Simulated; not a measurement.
# Bands by layer and vacuum level of bilayer AlCl3, part 2 of 4

Wanted: the bands by layer, the work function or ionisation potential, and valence spectra of bilayer AlCl3.

DFT, PBEsol, plane-wave PAW, default files, scalar-relativistic.

So far, gap on the k-mesh (eV): step 2 (relaxation) 5.53.

### Step 3. Layer-resolved bands, DOS and potential

This is the main run. States are solved along the surface zone's path and weighed by where they lie along the normal, since photoemission sees the top layers.

The input, input.yaml:

```yaml
crystal:
  lattice:
    - [5.8687929825, -0.0017947792, 0.0]
    - [-2.9319307909, 5.0839469047, 0.0]
    - [0.0, 0.0, 23.481368581]
  atoms:
    - { symbol: Cl, position: [0.4930597653, 0.4930597652, 0.6786483724] }
    - { symbol: Cl, position: [0.204566445, 0.8491358075, 0.6786058673] }
    - { symbol: Cl, position: [0.8491358077, 0.2045664449, 0.6786058673] }
    - { symbol: Al, position: [0.5155769853, 0.1824275693, 0.6220124435] }
    - { symbol: Al, position: [0.1824275694, 0.5155769852, 0.6220124435] }
    - { symbol: Cl, position: [0.8491566609, 0.4944678455, 0.5657658187] }
    - { symbol: Cl, position: [0.4944678457, 0.8491566608, 0.5657658187] }
    - { symbol: Cl, position: [0.2048010425, 0.2048010424, 0.5652856959] }
    - { symbol: Cl, position: [0.8185345605, 0.8185345603, 0.4347143041] }
    - { symbol: Cl, position: [0.5288677573, 0.1741789419, 0.4342341813] }
    - { symbol: Cl, position: [0.1741789421, 0.5288677572, 0.4342341813] }
    - { symbol: Al, position: [0.8409080336, 0.5077586176, 0.3779875565] }
    - { symbol: Al, position: [0.5077586177, 0.8409080334, 0.3779875565] }
    - { symbol: Cl, position: [0.1741997953, 0.8187691578, 0.3213941327] }
    - { symbol: Cl, position: [0.818769158, 0.1741997952, 0.3213941327] }
    - { symbol: Cl, position: [0.5302758377, 0.5302758376, 0.3213516276] }
kpoints:
  mp_grid: { grid: [6, 6, 1] }
scf:
  occupations: { method: fermi_dirac, width: 0.02 }
  n_extra_bands: 19
hamiltonian:
  xc: pbesol
  pseudopotentials: { kind: paw }
output:
  forces: true
  write_potential: true
  volumetric_format: []
  efg: { contact_densities: true }
  dos:
    projected: true
    de: 0.05
    e_range: [-30, 12]
    method: { smearing: { sigma: 0.12, scheme: gaussian } }
  eigenstates:
    kpoints:
      - [0.33333333, 0.33333333, 0.0]
      - [0.3125, 0.3125, 0.0]
      - [0.29166667, 0.29166667, 0.0]
      - [0.27083333, 0.27083333, 0.0]
      - [0.25, 0.25, 0.0]
      - [0.22916667, 0.22916667, 0.0]
      # [... 30 more points ...]
      - [0.375, 0.25, 0.0]
      - [0.35416667, 0.29166667, 0.0]
    e_range: [-8.0, 6.0]
    unfold:
      supercell_matrix: [[1, 0, 0], [0, 1, 0], [0, 0, 1]]
      layers:
        axis: 3
        edges: [0.151003, 0.40611, 0.41524, 0.58476, 0.593889, 0.848995]
```

Started as:

```sh
dft run input.yaml --threads 4 --pin off --max-ram 12288MiB --backend cpu --events-out ev --progress --plain --runs-dir out
```

Numbers of over 12 decimals in the logs are rounded to 6 here.

The program printed:

```text
[...]
Crystal: 16 atoms, lattice volume = 700.481 Å³
Basis set: ecut = 420 eV, 13615 PW (Γ), exchange–correlation on 80×80×320 points (8 copies of the dense FFT grid, shifted against one another)
Bands: 67, of which v1, the nominal top of the filled ones, is band 48 counted from 1 (47 counted from 0)
Symmetry: 4 space group operations
[...]
k-points: 13 of 36
[...]
SCF iter   1: F=—  HF=-14852.461778 eV  |F-HF|=—  |Δ(HF+E_count)|=         —  Δρ=3.00e-3  dr2=8.96e-2  ethr=1.77e-3  ⟨swp⟩=12.0  Hψ=5843  notcnv=0  defer=44
[...]
SCF iter   7: F=-14852.438154 eV  HF=-14852.438153 eV  |F-HF|=2.61e-8  |Δ(HF+E_count)|=   8.42e-7  Δρ=1.52e-6  dr2=1.68e-8  ethr=1.04e-10  ⟨swp⟩=27.2  Hψ=9196  notcnv=0
SCF 1 converged in 7 iterations: F = -14852.438154 eV  dr2 = 1.68e-8
[...]
NSCF: frozen V_eff on 38 k-points
SCF converged after 7 iterations
Free energy (F): -14852.438154 eV
[...]
Internal energy: -14852.438154 eV  (E = F + TS)
E sigma→0 (E₀):  -14852.438154 eV
Fermi energy:    -0.143835 eV
[...]
--- Forces (eV/Å), atoms counted from 1 ---
  atom   1  Cl    -0.00056648    -0.00098028     0.04280304
  atom   2  Cl     0.00298425     0.00029158     0.03916591
  atom   3  Cl    -0.00123745     0.00273120     0.03916591
  atom   4  Al     0.00000382    -0.00410949     0.04254584
  atom   5  Al    -0.00356245    -0.00204861     0.04254584
  atom   6  Cl     0.00176537    -0.00054793     0.00946597
  atom   7  Cl    -0.00135621     0.00125596     0.00946597
  atom   8  Cl     0.00210149     0.00363657     0.01409545
  atom   9  Cl    -0.00210149    -0.00363657    -0.01409545
  atom  10  Cl     0.00135621    -0.00125596    -0.00946597
  atom  11  Cl    -0.00176537     0.00054793    -0.00946597
  atom  12  Al     0.00356245     0.00204861    -0.04254584
  atom  13  Al    -0.00000382     0.00410949    -0.04254584
  atom  14  Cl     0.00123745    -0.00273120    -0.03916591
  atom  15  Cl    -0.00298425    -0.00029158    -0.03916591
  atom  16  Cl     0.00056648     0.00098028    -0.04280304
  max |Σ_I F_I| component: 1.39e-17 eV/Å
--- PAW observables at the nuclei: V_zz in 10²¹ V/m², potentials from the cell's mean, atoms counted from 1 ---
  atom   1  Cl V_zz =   -11.991016   η = 0.5348   by run symmetry: allowed
            electrostatic potential = -1767.963959 V   contact ρ = 24018.111895 e/Å³
  atom   2  Cl V_zz =   -11.940705   η = 0.5457   by run symmetry: allowed
            electrostatic potential = -1767.971351 V   contact ρ = 24018.113885 e/Å³
  atom   3  Cl V_zz =   -11.940705   η = 0.5457   by run symmetry: allowed
            electrostatic potential = -1767.971351 V   contact ρ = 24018.113885 e/Å³
  atom   4  Al V_zz =    +0.027968   η = 0.7501   by run symmetry: allowed
            electrostatic potential = -1218.043571 V   contact ρ = 10038.205938 e/Å³
  atom   5  Al V_zz =    +0.027968   η = 0.7501   by run symmetry: allowed
            electrostatic potential = -1218.043571 V   contact ρ = 10038.205938 e/Å³
  atom   6  Cl V_zz =   -11.946926   η = 0.5582   by run symmetry: allowed
            electrostatic potential = -1767.949318 V   contact ρ = 24018.215549 e/Å³
  atom   7  Cl V_zz =   -11.946926   η = 0.5582   by run symmetry: allowed
            electrostatic potential = -1767.949318 V   contact ρ = 24018.215549 e/Å³
  atom   8  Cl V_zz =   -11.948818   η = 0.5432   by run symmetry: allowed
            electrostatic potential = -1767.948957 V   contact ρ = 24018.206855 e/Å³
  atom   9  Cl V_zz =   -11.948818   η = 0.5432   by run symmetry: allowed
            electrostatic potential = -1767.948957 V   contact ρ = 24018.206855 e/Å³
  atom  10  Cl V_zz =   -11.946926   η = 0.5582   by run symmetry: allowed
            electrostatic potential = -1767.949318 V   contact ρ = 24018.215549 e/Å³
  atom  11  Cl V_zz =   -11.946926   η = 0.5582   by run symmetry: allowed
            electrostatic potential = -1767.949318 V   contact ρ = 24018.215549 e/Å³
  atom  12  Al V_zz =    +0.027968   η = 0.7501   by run symmetry: allowed
            electrostatic potential = -1218.043571 V   contact ρ = 10038.205938 e/Å³
  atom  13  Al V_zz =    +0.027968   η = 0.7501   by run symmetry: allowed
            electrostatic potential = -1218.043571 V   contact ρ = 10038.205938 e/Å³
  atom  14  Cl V_zz =   -11.940705   η = 0.5457   by run symmetry: allowed
            electrostatic potential = -1767.971351 V   contact ρ = 24018.113885 e/Å³
  atom  15  Cl V_zz =   -11.940705   η = 0.5457   by run symmetry: allowed
            electrostatic potential = -1767.971351 V   contact ρ = 24018.113885 e/Å³
  atom  16  Cl V_zz =   -11.991016   η = 0.5348   by run symmetry: allowed
            electrostatic potential = -1767.963959 V   contact ρ = 24018.111895 e/Å³
--- Band table (eV; the first three rows and the last of 13) ---
  k-point 0: bands = [... 44 lower, -2.9253, -2.9224, -2.8934, -2.8870, 2.7425, 2.7553, 2.8136, 3.2361, ... 15 higher]
  k-point 1: bands = [... 44 lower, -3.0386, -2.9723, -2.9260, -2.9037, 2.7181, 2.8924, 3.0624, 3.3571, ... 15 higher]
  k-point 2: bands = [... 44 lower, -3.1100, -3.0718, -2.9970, -2.9250, 2.6449, 2.9132, 3.3123, 3.3986, ... 15 higher]
  k-point 12: bands = [... 44 lower, -3.1896, -3.1302, -2.9632, -2.7809, 2.5555, 2.7448, 3.3687, 3.4142, ... 15 higher]
```

Run time: 29 s. Hardware: 4 threads of Intel Xeon 6975P-C (Granite Rapids), shared host; peak memory 2.1 GiB; 1.9 min of CPU time.

Reading the cycles: dr2 is the Hartree energy of the density residual (eV), the measure of convergence; HF is the Harris–Foulkes estimate of the energy, which meets the free energy F at convergence.

Numbers from this step:

- free energy: -14852.4382 eV
- Fermi energy: -0.1438 eV
- gap on the k-mesh: 5.284 eV
- zero of energy: valence-band maximum
- share of occupied states in no projected shell: 0.0081 of the occupied states in the window
- ionisation potential, upper face: 7.744 eV
- upper vacuum level less the lowest empty level (Kohn–Sham affinity): 2.460 eV
- ionisation potential, lower face: 7.744 eV

A(k,E), total over k along the path and E. Zero: valence-band maximum.

Ten even steps from '_' (0.1 eV⁻¹) to '@' (13.6 eV⁻¹), each cell a mean:
```
++++++++++++++==------------------==++********##**++++++++++
====----::::::----==----::::--====----::::::::::------======
______________________........______________________________
__________..........................::::::::::::::....______
----------::::::::--------------::::::::::..........--------
____________________________________________________________
____________________________________________________________
____________________________________________________________
____________________________________________________________
____________________________________________________________
____________________________________________________________
____________________________________________________________
____________________________________________________________
::--::::::::::::------========----::::::::::::::::::::::::::
%%%%%%##########%%%%##******####%%########%%%%%%%%%%%%%%%%%%
####%%%%@@@@@@@@%%##%%%%@@@@%%%%##%%@@@@%%##################
----======----++++++==========++++++++++********++++==------
**++++==------::::..____________..::::::::::::::::--==++++**
..::----======------============------====++******++==--::..
++++======--====++**************++====----::......::--==++++
____....::::::::::::..........::::::::--------------::..____
==----::......__________________________............::----==
```
Columns: k along the path (Å⁻¹) from 0 to 1.69; rows upwards: E (eV) from -5.06 to 8.34.

A(k,E), top over k along the path and E. Zero: valence-band maximum.

Ten even steps from '_' (0.02 eV⁻¹) to '@' (3.98 eV⁻¹), each cell a mean:
```
************++==------------------==++****####%%####********
======----::::--======--------======----------------========
______________________......________________________________
________....::::..................::::::::::::::::::..______
========----::::------------------::::::::::......::--======
____________________________________________________________
____________________________________________________________
____________________________________________________________
____________________________________________________________
____________________________________________________________
____________________________________________________________
____________________________________________________________
____________________________________________________________
::::::::::::::::------========----::::::::::::::::::::::::::
%%%%########**########**++++**##############%%%%%%%%%%%%%%%%
####%%%%@@@@@@@@%%%%%%@@@@@@%%%%%%%%@@@@%%####**############
----==++==----==++++============++++++++********++++==------
****++==------::::..____________..::::::::::::::::--==++****
::::--========----==============----======++**##**++==--::::
++++======--====++**************++====----::......::--==++++
____....::::::::::::::::::::::::::::----------------::..____
====----::....__________....____________..........::::--====
```
Columns: k along the path (Å⁻¹) from 0 to 1.69; rows upwards: E (eV) from -5.06 to 8.34.

A(k,E), middle over k along the path and E. Zero: valence-band maximum.

Values in eV⁻¹, 12 rows by 16 columns, each cell a mean:
```
2.03 1.88 1.61 1.42 1.31 1.03 0.80 0.86 1.22 1.53 1.69 1.72 1.83 1.82 1.92 2.02
0.19 0.16 0.15 0.20 0.23 0.42 0.58 0.54 0.30 0.23 0.28 0.32 0.34 0.23 0.16 0.19
0.92 0.91 0.89 0.84 0.81 0.83 0.85 0.84 0.82 0.76 0.71 0.68 0.67 0.79 0.91 0.92
0.05 0.04 0.04 0.04 0.04 0.04 0.04 0.04 0.04 0.04 0.04 0.04 0.05 0.05 0.05 0.05
0.02 0.02 0.02 0.02 0.02 0.02 0.02 0.02 0.02 0.02 0.02 0.02 0.02 0.02 0.02 0.02
0.03 0.03 0.03 0.03 0.03 0.03 0.03 0.03 0.03 0.03 0.03 0.03 0.03 0.03 0.03 0.03
0.09 0.08 0.08 0.08 0.09 0.09 0.10 0.10 0.09 0.08 0.08 0.08 0.08 0.08 0.08 0.09
2.32 2.27 2.30 2.39 2.57 2.92 3.02 2.98 2.81 2.38 2.32 2.18 2.06 2.14 2.26 2.32
3.56 3.59 3.83 3.95 3.83 3.41 3.27 3.29 3.60 3.94 3.97 4.10 4.19 3.93 3.63 3.56
2.40 2.34 1.87 1.50 1.34 1.19 1.05 1.09 1.27 1.44 1.61 1.79 1.72 1.94 2.28 2.39
1.83 1.87 1.96 2.13 2.26 2.52 2.81 2.73 2.36 2.15 2.00 1.74 1.85 1.84 1.85 1.83
1.13 1.10 0.89 0.76 0.67 0.64 0.62 0.63 0.65 0.71 0.84 0.97 1.04 1.08 1.13 1.13
```
Columns: k along the path (Å⁻¹) from 0 to 1.69; rows upwards: E (eV) from -5.06 to 8.34.

Peaks of A(k,E) at the labelled points: for each region the eleven nearest the zero at most, each over 6 % of that point's highest, and the highest may be left out; weight and spread sum the levels within three half widths or 0.3 eV, so near peaks share levels. Peaks of the spectral function, the first 40 of 99 rows:

```
point  weight on  E (eV)  A (1/eV)  weight near the peak  rms spread of levels (eV)
    K      total   -3.64     12.57                     5                      0.093
    K      total    -2.6     8.999                     6                      0.134
    K      total   -2.34     13.64                     5                      0.105
    K      total   -1.98     9.006                     2                      0.017
    K      total   -1.56     5.778                     2                      0.104
    K      total   -1.36     6.441                     4                      0.202
    K      total   -1.02     16.35                     8                      0.124
    K      total   -0.86     15.56                    10                      0.162
    K      total   -0.78     15.41                     9                      0.149
    K      total   -0.42     10.57                     8                      0.194
    K      total    -0.2     14.46                     6                      0.118
    K        top   -3.64     3.575                 1.457                      0.094
    K        top    -2.6     2.673                 1.818                      0.134
    K        top   -2.34     4.224                  1.52                      0.105
    K        top   -1.98     2.609                 0.575                      0.017
    K        top   -1.56     1.766                 0.607                      0.104
    K        top   -1.36     1.899                 1.208                      0.203
    K        top   -1.02     4.657                 2.254                      0.125
    K        top   -0.86     4.323                  2.84                      0.164
    K        top   -0.78     4.279                 2.526                       0.15
    K        top   -0.42     3.076                 2.273                      0.192
    K        top    -0.2     4.027                 1.687                      0.118
    K     middle   -3.64     4.716                 1.814                      0.092
    K     middle    -2.6     3.197                  2.07                      0.133
    K     middle   -2.34     4.536                 1.715                      0.106
    K     middle   -1.98     3.283                 0.736                      0.017
    K     middle   -1.56     1.974                 0.692                      0.104
    K     middle   -1.36     2.316                 1.388                      0.201
    K     middle   -1.02     6.169                 3.067                      0.123
    K     middle   -0.86     6.064                 3.781                      0.157
    K     middle   -0.78     6.045                 3.468                      0.146
    K     middle   -0.42     3.841                 3.035                      0.195
    K     middle   -0.18     5.749                 2.321                      0.117
    Γ      total   -4.56     4.391                     1                          0
    Γ      total   -4.18     4.766                     1                          0
    Γ      total   -3.58     16.48                     6                      0.068
    Γ      total   -3.04     12.29                     4                       0.05
    Γ      total   -1.92     6.948                     3                      0.141
    Γ      total   -1.66     6.491                     3                      0.164
    Γ      total    -1.5     7.351                     6                      0.163
```

The DOS has structure finer than the step of the table below, so its rows give means over 1 eV, whole bins alone (the curve runs from -16.6 to 8.56 eV). Peaks (eV: height): total -13.5: 28.4, -13.1: 29.2, -0.9: 28.9, -0.2: 26.6; Cl 3p -3.5: 10.9, -3.1: 12.9, -0.9: 28.3, -0.2: 26.2; Al 3p -13.5: 4.81, 7.5: 5.81, 8.0: 6.72, 8.4: 5.05; Al 3s -14.5: 1.10, -5.2: 1.98, -4.4: 2.01, 5.6: 5.85; Cl 3s -13.5: 23.3, -13.1: 28.0.

Table of DOS by E, zero at the valence-band maximum; means over each step; values in states/eV/cell:

```csv
E (eV),total,Cl 3p,Al 3p,Al 3s,Cl 3s
-16,0,0,0,0,0
-15,1.75,0.0398,0.0965,0.325,1.29
-14,9.89,0.128,1.49,0.493,7.76
-13,12.4,0.0340,1.000,0.0268,11.3
-12,0,0,0,0,0
-11,0,0,0,0,0
-10,0,0,0,0,0
-9,0,0,0,0,0
-8,0,0,0,0,0
-7,0,0,0,0,0
-6,0.414,0.271,3.7e-4,0.132,0.00720
-5,5.11,3.45,0.00880,1.26,0.354
-4,9.12,6.86,1.24,0.444,0.483
-3,11.4,9.50,1.38,0.0476,0.307
-2,10.7,9.76,0.600,0.0390,0.122
-1,23.7,23.1,0.186,0.0500,0.0811
0,11.6,11.4,0.0689,0.0106,0.0244
1,0,0,0,0,0
2,0,0,0,0,0
3,0,0,0,0,0
4,0,0,0,0,0
5,1.55,0.448,0.0345,0.814,0.0197
6,6.45,1.78,0.149,3.43,0.243
7,2.24,0.163,1.09,0.0128,0.215
8,15.7,1.26,5.16,0.0733,0.756
```

Sums over each group's atoms; a table of it gives point samples, which can step over narrow peaks. DOS of the group against E, zero at the valence-band maximum; 7 of 10 lines; values in states/eV:

| E (eV) | other layers: Cl 3p | layer 1: Cl 3p | layer 3: Cl 3p | other layers: Cl 3s | layer 2: Al 3p | other layers: Al 3p | layer 2: Al 3s |
| --- | --- | --- | --- | --- | --- | --- | --- |
| -16 | 0 | 0 | 0 | 0 | 0 | 0 | 0 |
| -15 | 0.00150 | 8.3e-4 | 6.8e-4 | 0.0619 | 0.00160 | 0.00160 | 0.0184 |
| -14 | 0.0601 | 0.0296 | 0.0305 | 2.49 | 0.502 | 0.502 | 0.220 |
| -13 | 0.0110 | 0.00542 | 0.00554 | 6.30 | 0.193 | 0.193 | 0.0161 |
| -12 | 0 | 0 | 0 | 0 | 0 | 0 | 0 |
| -11 | 0 | 0 | 0 | 0 | 0 | 0 | 0 |
| -10 | 0 | 0 | 0 | 0 | 0 | 0 | 0 |
| -9 | 0 | 0 | 0 | 0 | 0 | 0 | 0 |
| -8 | 0 | 0 | 0 | 0 | 0 | 0 | 0 |
| -7 | 0 | 0 | 0 | 0 | 0 | 0 | 0 |
| -6 | 1.4e-5 | 0 | 7.4e-6 | 0 | 0 | 0 | 7.4e-6 |
| -5 | 1.39 | 0.685 | 0.702 | 0.133 | 0.00387 | 0.00387 | 0.539 |
| -4 | 3.08 | 1.49 | 1.59 | 0.121 | 0.795 | 0.795 | 0.0231 |
| -3 | 5.73 | 3.01 | 2.71 | 0.200 | 0.831 | 0.831 | 0.0307 |
| -2 | 5.81 | 2.80 | 3.01 | 0.0736 | 0.432 | 0.432 | 0.0351 |
| -1 | 13.9 | 7.04 | 6.83 | 0.0479 | 0.0760 | 0.0760 | 0.0219 |
| 0 | 3.75 | 1.82 | 1.92 | 0.00587 | 0.0197 | 0.0197 | 0.00218 |
| 1 | 0 | 0 | 0 | 0 | 0 | 0 | 0 |
| 2 | 0 | 0 | 0 | 0 | 0 | 0 | 0 |
| 3 | 0 | 0 | 0 | 0 | 0 | 0 | 0 |
| 4 | 0 | 0 | 0 | 0 | 0 | 0 | 0 |
| 5 | 0.00189 | 9.3e-4 | 9.6e-4 | 8.5e-5 | 1.5e-4 | 1.5e-4 | 0.00349 |
| 6 | 1.10 | 0.550 | 0.548 | 0.224 | 0.106 | 0.106 | 2.21 |
| 7 | 0.00946 | 0.00376 | 0.00570 | 0.0220 | 0.0836 | 0.0836 | 7.2e-4 |
| 8 | 0.761 | 0.393 | 0.368 | 0.402 | 3.03 | 3.03 | 0.0310 |

Simulated valence spectra by photon energy, shown to 13 eV, since a deeper line would dwarf them at some energies; the 100 % can be that line's tail at the edge; this run's widths, added to any smearing of the DOS itself: Gaussian 0.35 eV, Lorentzian 0.2 eV. The intensity by binding energy, zero at the valence-band maximum; values in % of the maximum within 13 eV:

```csv
binding energy (eV),21.2 eV,100 eV,150 eV,1486.7 eV,8047.8 eV
-1.0,2.26,2.28,2.28,1.22,0.238
-0.5,5.77,5.76,5.77,3.04,0.529
0.0,45.2,44.8,44.9,23.3,3.69
0.5,92.0,91.4,91.5,47.5,7.64
1.0,99.6,99.6,99.6,51.4,8.40
1.5,74.0,74.7,74.6,38.5,6.63
2.0,44.4,44.8,44.9,24.2,4.82
2.5,34.5,35.7,35.6,19.5,4.43
3.0,43.1,45.3,45.1,25.5,6.66
3.5,39.0,41.2,41.1,24.3,6.95
4.0,27.2,29.6,29.4,18.4,6.25
4.5,20.6,24.5,24.3,20.0,10.5
5.0,14.0,16.4,16.3,13.1,6.45
5.5,10.3,11.8,11.8,9.20,4.24
6.0,1.76,2.01,2.00,1.53,0.707
6.5,0.779,0.916,0.909,0.709,0.354
7.0,0.519,0.636,0.630,0.521,0.287
7.5,0.386,0.503,0.496,0.446,0.273
8.0,0.304,0.431,0.423,0.421,0.285
8.5,0.248,0.393,0.384,0.427,0.317
9.0,0.207,0.380,0.369,0.462,0.370
9.5,0.176,0.390,0.377,0.531,0.452
10.0,0.152,0.429,0.411,0.646,0.579
10.5,0.133,0.510,0.486,0.841,0.783
11.0,0.117,0.668,0.632,1.19,1.14
11.5,-,0.998,0.939,1.88,1.83
12.0,-,1.84,1.73,3.62,3.58
12.5,-,5.90,5.51,11.9,11.9
```

(Continued in part 3 of 4.)

[Logs are printed without paths, hosts, clocks, repeated set-up lines and the standing remarks that a program may print on its own settings, such as how far it seeks lower states.]

[Hosts, paths, dates, database ids (printed as entryN), source tags and the programs' standing remarks are cut or masked in the printed files.]

[Maps of the electrostatic potential energy from the program leave out the sawtooth potential of an applied field or a dipole correction, so their vacuum need not be flat; work functions include it.]
